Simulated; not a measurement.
**Charge state +1 of H_F in NaF (Fm-3m)**

Wanted: the geometry of H_F at charge +1 in NaF (Fm-3m), and the states that it brings. We take a cell of 54 host atoms with 1 F taken out and 1 H put in.

Program: an electronic-structure code. Level of theory: plane-wave PAW DFT, PBEsol, HSE06 and PBE0 form with 0.526 exact exchange; relaxation and single points of a defect supercell at fixed charge in a uniform background. Results are calculated unless marked as measured.

**1. Set-up**

The cell holds 54 atoms: 27 Na, 26 F and 1 H. Cell: a = 9.816 Å, b = 9.816 Å, c = 9.816 Å, α = 60.0°, β = 60.0°, γ = 60.0°. It derives from NaF (space group Fm-3m). Nearest the centre at fractional (0.500, 0.500, 0.500): H28 at 0.00 Å, Na51 at 2.31 Å, Na47 at 2.31 Å, Na45 at 2.31 Å, Na35 at 2.31 Å, Na33 at 2.31 Å, Na29 at 2.31 Å, F44 at 3.27 Å. The cell carries charge +1.

As a file:

```xyz
54
Lattice="0.0000 6.9412 6.9412 6.9412 0.0000 6.9412 6.9412 6.9412 0.0000" Properties=species:S:1:pos:R:3 pbc="T T T"
Na    0.0000    0.0000    0.0000
F     2.3138    2.3138    2.3138
Na    2.3137    2.3137    0.0000
F     4.6275    4.6275    2.3138
Na    4.6275    4.6275    0.0000
F     6.9412    6.9412    2.3138
Na    2.3137    0.0000    2.3137
F     4.6275    2.3138    4.6275
Na    4.6274    2.3137    2.3137
F     6.9412    4.6275    4.6275
Na    6.9412    4.6275    2.3137
F     9.2550    6.9412    4.6275
Na    4.6275    0.0000    4.6275
F     6.9412    2.3138    6.9412
Na    6.9412    2.3137    4.6275
F     9.2550    4.6275    6.9412
Na    9.2550    4.6275    4.6275
F    11.5687    6.9412    6.9412
Na    0.0000    2.3137    2.3137
F     2.3138    4.6275    4.6275
Na    2.3137    4.6274    2.3137
F     4.6275    6.9412    4.6275
Na    4.6275    6.9412    2.3137
F     6.9412    9.2550    4.6275
Na    2.3137    2.3137    4.6274
F     4.6275    4.6275    6.9412
Na    4.6274    4.6274    4.6274
H     6.9412    6.9412    6.9412
Na    6.9412    6.9412    4.6274
F     9.2550    9.2550    6.9412
Na    4.6275    2.3137    6.9412
F     6.9412    4.6275    9.2550
Na    6.9412    4.6274    6.9412
F     9.2550    6.9412    9.2550
Na    9.2550    6.9412    6.9412
F    11.5687    9.2550    9.2550
Na    0.0000    4.6275    4.6275
F     2.3138    6.9412    6.9412
Na    2.3137    6.9412    4.6275
F     4.6275    9.2550    6.9412
Na    4.6275    9.2550    4.6275
F     6.9412   11.5687    6.9412
Na    2.3137    4.6275    6.9412
F     4.6275    6.9412    9.2550
Na    4.6274    6.9412    6.9412
F     6.9412    9.2550    9.2550
Na    6.9412    9.2550    6.9412
F     9.2550   11.5687    9.2550
Na    4.6275    4.6275    9.2550
F     6.9412    6.9412   11.5687
Na    6.9412    6.9412    9.2550
F     9.2550    9.2550   11.5687
Na    9.2550    9.2550    9.2550
F    11.5687   11.5687   11.5687
```

The host's dielectric constants go in as inputs: 1.90 for the electrons alone, 5.29 with the ions, computed on the host (DFPT, PBEsol).

The cell's shortest repeat is 9.8 Å.

The run is spin-polarised, with the moment locked to 1 μB.

**2. Relaxing the atoms, PBEsol**

Random displacements of about 0.05 Å break the site symmetry at the start, so that the relaxation can reach a distorted minimum if there is one. Forces are taken at one point at (¼, ¼, ¼). The cell holds 1 electron fewer than the neutral one, with a uniform background that keeps it neutral on the whole. The electron count is odd, so at least one spin is unpaired; this run locks the moment at 1 μB.

The input, qp1_M1.relax/input.yaml:

```yaml
crystal:
  lattice:
    - [0.0, 2.31374787, 2.31374787]
    - [2.31374787, 0.0, 2.31374787]
    - [2.31374787, 2.31374787, 0.0]
  atoms:
    - { symbol: Na, position: [0.0, 0.0, 0.0] }
    - { symbol: F, position: [0.5, 0.5, 0.5] }
  supercell: [3, 3, 3]
  defects: [{ substitution: { at: 27, symbol: H } }]
total_charge: 1
basis:
  ecutwfc: 420
  xc_grid: 2
hamiltonian:
  xc: pbesol
kpoints:
  mp_grid: { grid: [1, 1, 1], shift: [0.25, 0.25, 0.25] }
magnetization:
  spin_polarized: true
  initial_magnetization: 1
  spin_locking: { lock_magnetization: hard }
scf:
  occupations: { method: fixed }
  max_iter: 100
output:
  forces: true
  charged_corrections:
    epsilon: 1.9
    static_epsilon: 5.29
    defect_position: [0.5, 0.5, 0.5]
relax:
  f_tol: 0.02
  max_steps: 60
  random_displacement: { amplitude: 0.05, seed: 7059 }
checkpoint:
  write: "../qp1_M1.relax.run"
  compress: false
  write_wavefunctions: true
  write_every: 100000
```

Launch:

```sh
> dft run input.yaml --threads 32 --pin off --max-ram 84787MiB --backend cuda --events-out ev --progress --plain --runs-dir out --max-vram 78GiB
```

Numbers of over 12 decimals in the logs are rounded to 6 here.

The log of the run:

```text
[... repeated set-up lines and file paths are left out, and long positions are rounded to six places ...]
Engine: dft, aarch64-unknown-linux-gnu
Pseudopotentials: kind: paw
Pseudopotential: Na, paw, valence charge 9, recommended cutoff 420 eV (normal), Na.paw
Pseudopotential: F, paw, valence charge 7, recommended cutoff 420 eV (normal), F.paw
Pseudopotential: H, paw, valence charge 1, recommended cutoff 420 eV (normal), H.paw
Functional definition: PBEsol
  exchange = pbesol_x
  correlation = pbesol_c
device memory: the entry about to start is reckoned to put 5.1 GiB on a device that reports 130.8 GiB free (of which the cap on the GPU budget leaves the run 78.0 GiB)
GPU FFT provider: cuFFT
GPU libraries: cuBLAS 13.8.1, cuFFT 12.4.0, cuSOLVER 12.3.2
GPU matrix products: emulated (plane waves: as basis.precision tells), large ones in fixed point in workspaces of 1.00 GiB
Crystal: 54 atoms, lattice volume = 668.870 Å³
Basis set: ecut = 420 eV, 13107 PW (Γ), exchange–correlation on 144×144×144 points (8 copies of the dense FFT grid, shifted against one another)
Bands: 267, of which v1, the nominal top of the filled ones, is band 213 counted from 1 (212 counted from 0)
Symmetry: 1 space group operations
k-points: 1
Non-local potential: Na, projectors of the file, l = 0: 3, l = 1: 2, l = 2: 1
Non-local potential: F, projectors of the file, l = 0: 2, l = 1: 2, l = 2: 1
Non-local potential: H, projectors of the file, l = 0: 2, l = 1: 1
PAW form: soft (Blöchl's): semilocal exchange-correlation on the pseudo side does not see the compensation charge
PAW frozen core: Na, regenerated for the run's functional, and the local potential with it (the file was generated under x = pbe(κ = 0.804, μ = 0.219515), c = pbe(β = 0.066725))
PAW frozen core: F, regenerated for the run's functional, and the local potential with it (the file was generated under x = pbe(κ = 0.804, μ = 0.219515), c = pbe(β = 0.066725))
PAW one-centre angular grid: Na, 110 points (default); XC on 64 Gauss nodes
PAW one-centre angular grid: F, 110 points (default); XC on 64 Gauss nodes
PAW one-centre angular grid: H, 110 points (default); XC on 64 Gauss nodes
Initial density: superposition of atomic densities (chi_scale 0.1, normalization cell, long waves kept (reshape's long-wave potential 0.49 eV rms))
Starting moments: Σ|m| = 1 μB on 54 of 54 sites
Initial wavefunctions: pseudopotential atomic-orbital guess
GPU buffer pool allocated for 373248 grid points (all kernels)
GPU transforms: local potential and band sums: pruned to the plane-wave sphere, on 72×72×72
Functional: x = pbesol(κ = 0.804, μ = 0.123457), c = pbesol(β = 0.046)
SCF iter   1: F=—  HF=-60824.133776 eV  |Δ(HF+E_count)|=         —  Δρ=1.09e-1 (↑1.05e-1 ↓1.09e-1)  dr2=2.35e2  dr2_m=1.78e-1  M=1.000 μB ∫|m|=1.059 μB  Hψ=1520
preconditioner: auto → Resta (q_TF=auto, 2.530 Å⁻¹)  ε∞=3.1  [insulator: Δε(μ)=0.018 eV  Ē_g=14.329 eV  n_scr=168 (ndim 8)  ℏωp=20.8 eV  f_vac=0.000  ε∞_Penn≈3.1]
spin=Collinear: Resta preconditioning applied to the charge; magnetization (m = ρ↑ − ρ↓) channel mixes plain (no charge-response kernel on spin).
SCF iter   2: F=—  HF=-60762.174965 eV  |Δ(HF+E_count)|=    6.20e1  Δρ=4.35e-2 (↑3.95e-2 ↓4.35e-2)  dr2=4.29e1  dr2_m=1.35e-1  M=1.000 μB ∫|m|=1.061 μB  Hψ=1389
SCF iter   3: F=—  HF=-60748.155635 eV  |Δ(HF+E_count)|=    1.40e1  Δρ=2.71e-2 (↑1.74e-2 ↓2.71e-2)  dr2=1.24e1  dr2_m=5.23e-1  M=1.000 μB ∫|m|=1.106 μB  Hψ=948
SCF iter   4: F=—  HF=-60746.633812 eV  |Δ(HF+E_count)|=    1.52e0  Δρ=2.15e-2 (↑1.10e-2 ↓2.15e-2)  dr2=6.23e0  dr2_m=4.22e-1  M=1.000 μB ∫|m|=1.146 μB  Hψ=945
SCF iter   5: F=—  HF=-60745.423837 eV  |Δ(HF+E_count)|=    1.21e0  Δρ=1.25e-2 (↑4.74e-3 ↓1.25e-2)  dr2=1.81e0  dr2_m=2.14e-1  M=1.000 μB ∫|m|=1.106 μB  Hψ=945
SCF iter   6: F=—  HF=-60745.230125 eV  |Δ(HF+E_count)|=   1.94e-1  Δρ=6.27e-3 (↑2.45e-3 ↓6.27e-3)  dr2=4.16e-1  dr2_m=4.38e-2  M=1.000 μB ∫|m|=1.070 μB  Hψ=663
SCF iter   7: F=—  HF=-60745.183925 eV  |Δ(HF+E_count)|=   4.62e-2  Δρ=6.96e-3 (↑1.23e-3 ↓6.96e-3)  dr2=4.65e-1  dr2_m=6.83e-2  M=1.000 μB ∫|m|=1.072 μB  Hψ=680
SCF iter   8: F=—  HF=-60745.201416 eV  |Δ(HF+E_count)|=   1.75e-2  Δρ=5.28e-3 (↑1.15e-3 ↓5.28e-3)  dr2=3.73e-1  dr2_m=3.96e-2  M=1.000 μB ∫|m|=1.077 μB  Hψ=615
SCF iter   9: F=—  HF=-60745.166663 eV  |Δ(HF+E_count)|=   3.48e-2  Δρ=3.75e-3 (↑2.98e-4 ↓3.75e-3)  dr2=1.80e-1  dr2_m=2.06e-2  M=1.000 μB ∫|m|=1.064 μB  Hψ=586
SCF iter  10: F=—  HF=-60745.149415 eV  |Δ(HF+E_count)|=   1.72e-2  Δρ=2.00e-3 (↑2.40e-4 ↓2.00e-3)  dr2=2.88e-2  dr2_m=5.95e-3  M=1.000 μB ∫|m|=1.055 μB  Hψ=507
SCF iter  11: F=—  HF=-60745.148682 eV  |Δ(HF+E_count)|=   7.33e-4  Δρ=1.33e-3 (↑2.77e-4 ↓1.33e-3)  dr2=1.71e-2  dr2_m=2.72e-3  M=1.000 μB ∫|m|=1.055 μB  Hψ=524
SCF iter  12: F=—  HF=-60745.149434 eV  |Δ(HF+E_count)|=   7.52e-4  Δρ=7.84e-4 (↑2.23e-4 ↓7.84e-4)  dr2=6.05e-3  dr2_m=7.59e-4  M=1.000 μB ∫|m|=1.053 μB  Hψ=550
SCF iter  13: F=—  HF=-60745.146543 eV  |Δ(HF+E_count)|=   2.89e-3  Δρ=1.72e-4 (↑8.04e-5 ↓1.72e-4)  dr2=2.84e-4  dr2_m=2.90e-5  M=1.000 μB ∫|m|=1.053 μB  Hψ=606
SCF iter  14: F=—  HF=-60745.146516 eV  |Δ(HF+E_count)|=   2.70e-5  Δρ=1.22e-4 (↑4.65e-5 ↓1.22e-4)  dr2=1.59e-4  dr2_m=1.94e-5  M=1.000 μB ∫|m|=1.053 μB  Hψ=728
SCF iter  15: F=—  HF=-60745.146503 eV  |Δ(HF+E_count)|=   1.27e-5  Δρ=3.18e-5 (↑1.93e-5 ↓3.18e-5)  dr2=1.25e-5  dr2_m=7.65e-7  M=1.000 μB ∫|m|=1.053 μB  Hψ=568
SCF iter  16: F=—  HF=-60745.146504 eV  |Δ(HF+E_count)|=   7.65e-7  Δρ=4.48e-5 (↑8.91e-6 ↓4.48e-5)  dr2=2.89e-5  dr2_m=2.55e-6  M=1.000 μB ∫|m|=1.053 μB  Hψ=1122
SCF iter  17: F=—  HF=-60745.146502 eV  |Δ(HF+E_count)|=   1.62e-6  Δρ=7.47e-6 (↑4.46e-6 ↓7.47e-6)  dr2=9.21e-7  dr2_m=6.68e-8  M=1.000 μB ∫|m|=1.053 μB  Hψ=1179
SCF iter  18: F=-60745.146502 eV  HF=-60745.146502 eV  |Δ(HF+E_count)|=   4.55e-8  Δρ=5.71e-6 (↑2.26e-6 ↓5.71e-6)  dr2=4.00e-7  dr2_m=3.70e-8  M=1.000 μB ∫|m|=1.053 μB  Hψ=961
SCF 1 converged in 18 iterations: F = -60745.146502 eV  dr2 = 4.00e-7
  greatest PAW one-centre occupation: 0.999 electrons in one spin orbital (limit 2), on the Na atom at site 30 (counted from 0), in its partial waves of l = 0
relax step   1: F+E_penalty+E_count = -60745.14650200 eV  Δ(F+E_penalty+E_count) = +0.000e0 eV  max|allowed force component| = 1.035e0 eV/Å  Δτ_max = 0.0000 Å  (18 SCF iters, dr2 threshold 1.00e-5 eV, accepted)
[... the SCF cycles and remarks between the steps are left out from here to the last step ...]
relax step   2: F+E_penalty+E_count = -60746.00240705 eV  Δ(F+E_penalty+E_count) = -8.559e-1 eV  max|allowed force component| = 5.516e-1 eV/Å  Δτ_max = 0.1504 Å  (7 SCF iters, dr2 threshold 6.69e-5 eV, accepted)
relax step   3: F+E_penalty+E_count = -60746.25818084 eV  Δ(F+E_penalty+E_count) = -2.558e-1 eV  max|allowed force component| = 1.586e-1 eV/Å  Δτ_max = 0.1944 Å  (7 SCF iters, dr2 threshold 1.90e-5 eV, accepted)
relax step   4: F+E_penalty+E_count = -60746.30953428 eV  Δ(F+E_penalty+E_count) = -5.135e-2 eV  max|allowed force component| = 2.777e-2 eV/Å  Δτ_max = 0.1699 Å  (8 SCF iters, dr2 threshold 2.08e-6 eV, accepted)
SCF iter   1: F=—  HF=-60746.299543 eV  |Δ(HF+E_count)|=         —  Δρ=6.31e-4 (↑6.31e-4 ↓6.23e-4)  dr2=3.61e-3  dr2_m=9.83e-4  M=1.000 μB ∫|m|=1.031 μB  Hψ=1006
SCF iter   2: F=—  HF=-60746.303573 eV  |Δ(HF+E_count)|=   4.03e-3  Δρ=4.60e-4 (↑4.60e-4 ↓4.35e-4)  dr2=1.81e-3  dr2_m=5.18e-4  M=1.000 μB ∫|m|=1.031 μB  Hψ=650
SCF iter   3: F=—  HF=-60746.310285 eV  |Δ(HF+E_count)|=   6.71e-3  Δρ=9.68e-5 (↑9.68e-5 ↓8.70e-5)  dr2=1.29e-4  dr2_m=7.33e-6  M=1.000 μB ∫|m|=1.031 μB  Hψ=890
SCF iter   4: F=—  HF=-60746.308131 eV  |Δ(HF+E_count)|=   2.15e-3  Δρ=2.95e-5 (↑2.65e-5 ↓2.95e-5)  dr2=1.32e-5  dr2_m=1.25e-6  M=1.000 μB ∫|m|=1.031 μB  Hψ=807
SCF iter   5: F=—  HF=-60746.311051 eV  |Δ(HF+E_count)|=   2.92e-3  Δρ=1.08e-5 (↑9.03e-6 ↓1.08e-5)  dr2=2.70e-6  dr2_m=3.03e-7  M=1.000 μB ∫|m|=1.031 μB  Hψ=716
SCF iter   6: F=—  HF=-60746.311053 eV  |Δ(HF+E_count)|=   2.12e-6  Δρ=4.42e-6 (↑2.45e-6 ↓4.42e-6)  dr2=4.29e-7  dr2_m=3.87e-8  M=1.000 μB ∫|m|=1.031 μB  Hψ=692
SCF iter   7: F=—  HF=-60746.311054 eV  |Δ(HF+E_count)|=   4.33e-7  Δρ=3.43e-6 (↑3.09e-6 ↓3.43e-6)  dr2=2.01e-7  dr2_m=7.12e-9  M=1.000 μB ∫|m|=1.031 μB  Hψ=1394
iter 8 did not close the SCF: its close was put off for a magnetic moment that had not settled (scf_convergence_deferred on its scf_iter line)
SCF iter   8: F=-60746.311054 eV  HF=-60746.311054 eV  |Δ(HF+E_count)|=   2.65e-8  Δρ=9.06e-7 (↑6.21e-7 ↓9.06e-7)  dr2=1.91e-8  dr2_m=1.83e-9  M=1.000 μB ∫|m|=1.031 μB  Hψ=1324
SCF iter   9: F=-60746.311054 eV  HF=-60746.311054 eV  |Δ(HF+E_count)|=   1.56e-8  Δρ=2.26e-7 (↑2.26e-7 ↓2.10e-7)  dr2=9.27e-10  dr2_m=5.55e-11  M=1.000 μB ∫|m|=1.031 μB  Hψ=1333
SCF 5 converged in 9 iterations: F = -60746.311054 eV  dr2 = 9.27e-10
relax step   5: F+E_penalty+E_count = -60746.31105372 eV  Δ(F+E_penalty+E_count) = -1.519e-3 eV  max|allowed force component| = 2.052e-3 eV/Å  Δτ_max = 0.0240 Å  (9 SCF iters, accepted)
NSCF: frozen V_eff on 1 k-points
the search or the solves at the SCF's close seem to have found levels that the self-consistency loop had missed (the run counts 2). By its estimate they hold under 1e-12 electrons; where the run keeps them, the occupations were computed again with them
SCF converged after 9 iterations
Stability checked in part: among states of this total moment the steps that led to this state did not find it unstable. No probe was made; neither looks for a lower state of another moment (fixed_total_moment; see scf.lower_state_search)
Magnetization: 1.0000 μB (213.0000 up, 212.0000 down)
Absolute magnetization: 1.0308 μB (∫|ρ↑−ρ↓|, with the PAW one-centre terms)
Spin contamination: 0.0014 ħ² per cell (⟨S²⟩ above its minimum at these occupations)
Per-site moments (μB) at R_I (Å): [(1.8875260382980126e-5, 0.936830), (-5.8319934887208355e-6, 0.952930), (9.569782010901301e-5, 0.952930), [... 6 left out ...]
Free energy (F): -60746.311054 eV
Harris-Foulkes:  -60746.311054 eV  (|F-HF|=7.28e-11)
Internal energy: -60746.311054 eV  (E = F + TS)
E sigma→0 (E₀):  -60746.311054 eV
Fermi energy:    0.929843 (↑ 0.927106, ↓ 0.929843) eV
--- Per-component energies (eV) ---
  E_band       = -6250.597901
  E_kinetic    = 8667.934867
  E_local      = -45869.595354  (includes V_loc(G=0)·N_el)
  E_nonlocal   = 5051.446888
  E_hartree    = 16336.808181
  E_xc         = -3111.044257
  E_vxc        = -4016.363004  (∫ρ·V_xc dr)
  E_paw        = -11875.574962  (= ΣΔE_a)
  E_vpaw       = -2757.687289  (= ΣTr[D̂ρ^β])
  E_aug_tail   = 0.050876  (compensation charges beyond the density's cutoff)
  E_ewald      = -29948.917533
  E_core_change = 2.580240  (= ΣΔE_core)
  E_smearing   = -0.000000  (= −TS)
  E_closure    = -0.000000  (closes the sum)
  E_deformation_potential = 12.899173  (in the stress; not in F)
  Σ components = -60746.311054   (vs F -60746.311054, Δ=0.00e0)
--- Forces (eV/Å), atoms counted from 1 ---
  atom   1  Na    -0.00033810     0.00026906    -0.00036086
  atom   2  F     -0.00003227    -0.00019979     0.00006840
  [... 4 atoms left out ...]
  [... 48 more lines of this table ...]
  max |Σ_I F_I| component: 4.52e-6 eV/Å
--- Charged-cell corrections in eV (Makov–Payne, q = +1.000 e, ε = 5.290) ---
  F (periodic)     = -60746.311054  (uncorrected; the corrections below are reported, never added to it)
  E_corr1          = +0.449495  (monopole, q²α_M/2εL)
  F Makov-Payne    = -60745.861558  (F + E_corr1; no measured alignment; for a localised charge, not one spread in a band: unchecked)
  no potential alignment in this run, which stands beside a crystal: run the host's input off dft write-host-input, and read the two finished runs by dft place-levels (neither reads a slab, a wire or a sheet, whose cell leaves a vacuum)
--- Band table (eV) ---
  k-point 0 ↑: bands = ["-46.0193", "-46.0178", "-46.0174", "-46.0172", "-46.0162", "-46.0160", "-45.7650", "-45.7613", "-45.7612", [... rest cut ...]
  k-point 0 ↓: bands = ["-46.0173", "-46.0158", "-46.0154", "-46.0152", "-46.0142", "-46.0140", "-45.7649", "-45.7612", "-45.7612", [... rest cut ...]
--- Relaxed structure (5 steps of the walk, 5 accepted, 0 SCFs on fresh bases) ---
  F+E_penalty+E_count = -60746.31105372 eV   max|allowed force component| = 2.052e-3 eV/Å
  atoms:
    - { symbol: Na, position: [0.000676, -6.065899376081317e-5, -0.000362] }
    - { symbol: F, position: [0.167040, 0.166348, 0.166112] }
    [... 4 atoms left out ...]
  [... 48 more lines of this table ...]
```

The job ended after 4.8 s (1 × NVIDIA GB200 with 32 threads of Arm Neoverse V2, shared host; peak memory 1.5 GiB).

Step by step:

| step | energy less that of the first step (eV) | largest force component (eV/Å) |
| --- | --- | --- |
| 1 | 0.0000 | 1.0347 |
| 2 | -0.8559 | 0.5516 |
| 3 | -1.1117 | 0.1586 |
| 4 | -1.1630 | 0.0278 |
| 5 | -1.1646 | 0.0021 |

The atoms that moved most (Å, from the sites as typed, ahead of the random displacement, the mean shift of all atoms taken out):

| atom | dx | dy | dz | length |
| --- | --- | --- | --- | --- |
| Na45 | -0.196 | 0.000 | 0.000 | 0.196 |
| Na51 | 0.000 | 0.000 | 0.195 | 0.195 |
| Na33 | 0.000 | -0.195 | 0.000 | 0.195 |
| Na47 | 0.000 | 0.195 | 0.000 | 0.195 |
| Na29 | 0.000 | 0.000 | -0.194 | 0.194 |
| Na35 | 0.194 | 0.000 | 0.000 | 0.194 |
| F46 | 0.000 | -0.046 | -0.046 | 0.066 |
| F44 | 0.046 | 0.000 | -0.046 | 0.066 |

The largest force component ends at 0.0021 eV/Å, within the tolerance of 0.02 eV/Å. The energy fell by 1.16 eV, counted from the randomly displaced start.

Neighbours of H28 at the end:

| atom | distance (Å) |
| --- | --- |
| Na45 | 2.503 |
| Na51 | 2.505 |
| Na33 | 2.507 |
| Na47 | 2.511 |
| Na29 | 2.512 |
| Na35 | 2.515 |
| F44 | 3.199 |
| F26 | 3.201 |
| F32 | 3.202 |
| F40 | 3.204 |
| F22 | 3.205 |
| F46 | 3.205 |
| F10 | 3.209 |
| F34 | 3.209 |
| F16 | 3.210 |
| F24 | 3.212 |

(Continued in part 2 of 2.)

[Logs are printed without paths, hosts, clocks, repeated set-up lines and the standing remarks that a program may print on its own settings, such as how far it seeks lower states.]

[Hosts, paths, dates, database ids (printed as entryN), source tags and the programs' standing remarks are cut or masked in the printed files.]

[A defect's name tells the site on which it was built; relaxed atoms can leave that site.]

[For some hosts the program warned that the k-mesh of the response run may be too coarse for force constants and the static dielectric constant; such warnings are not shown here.]
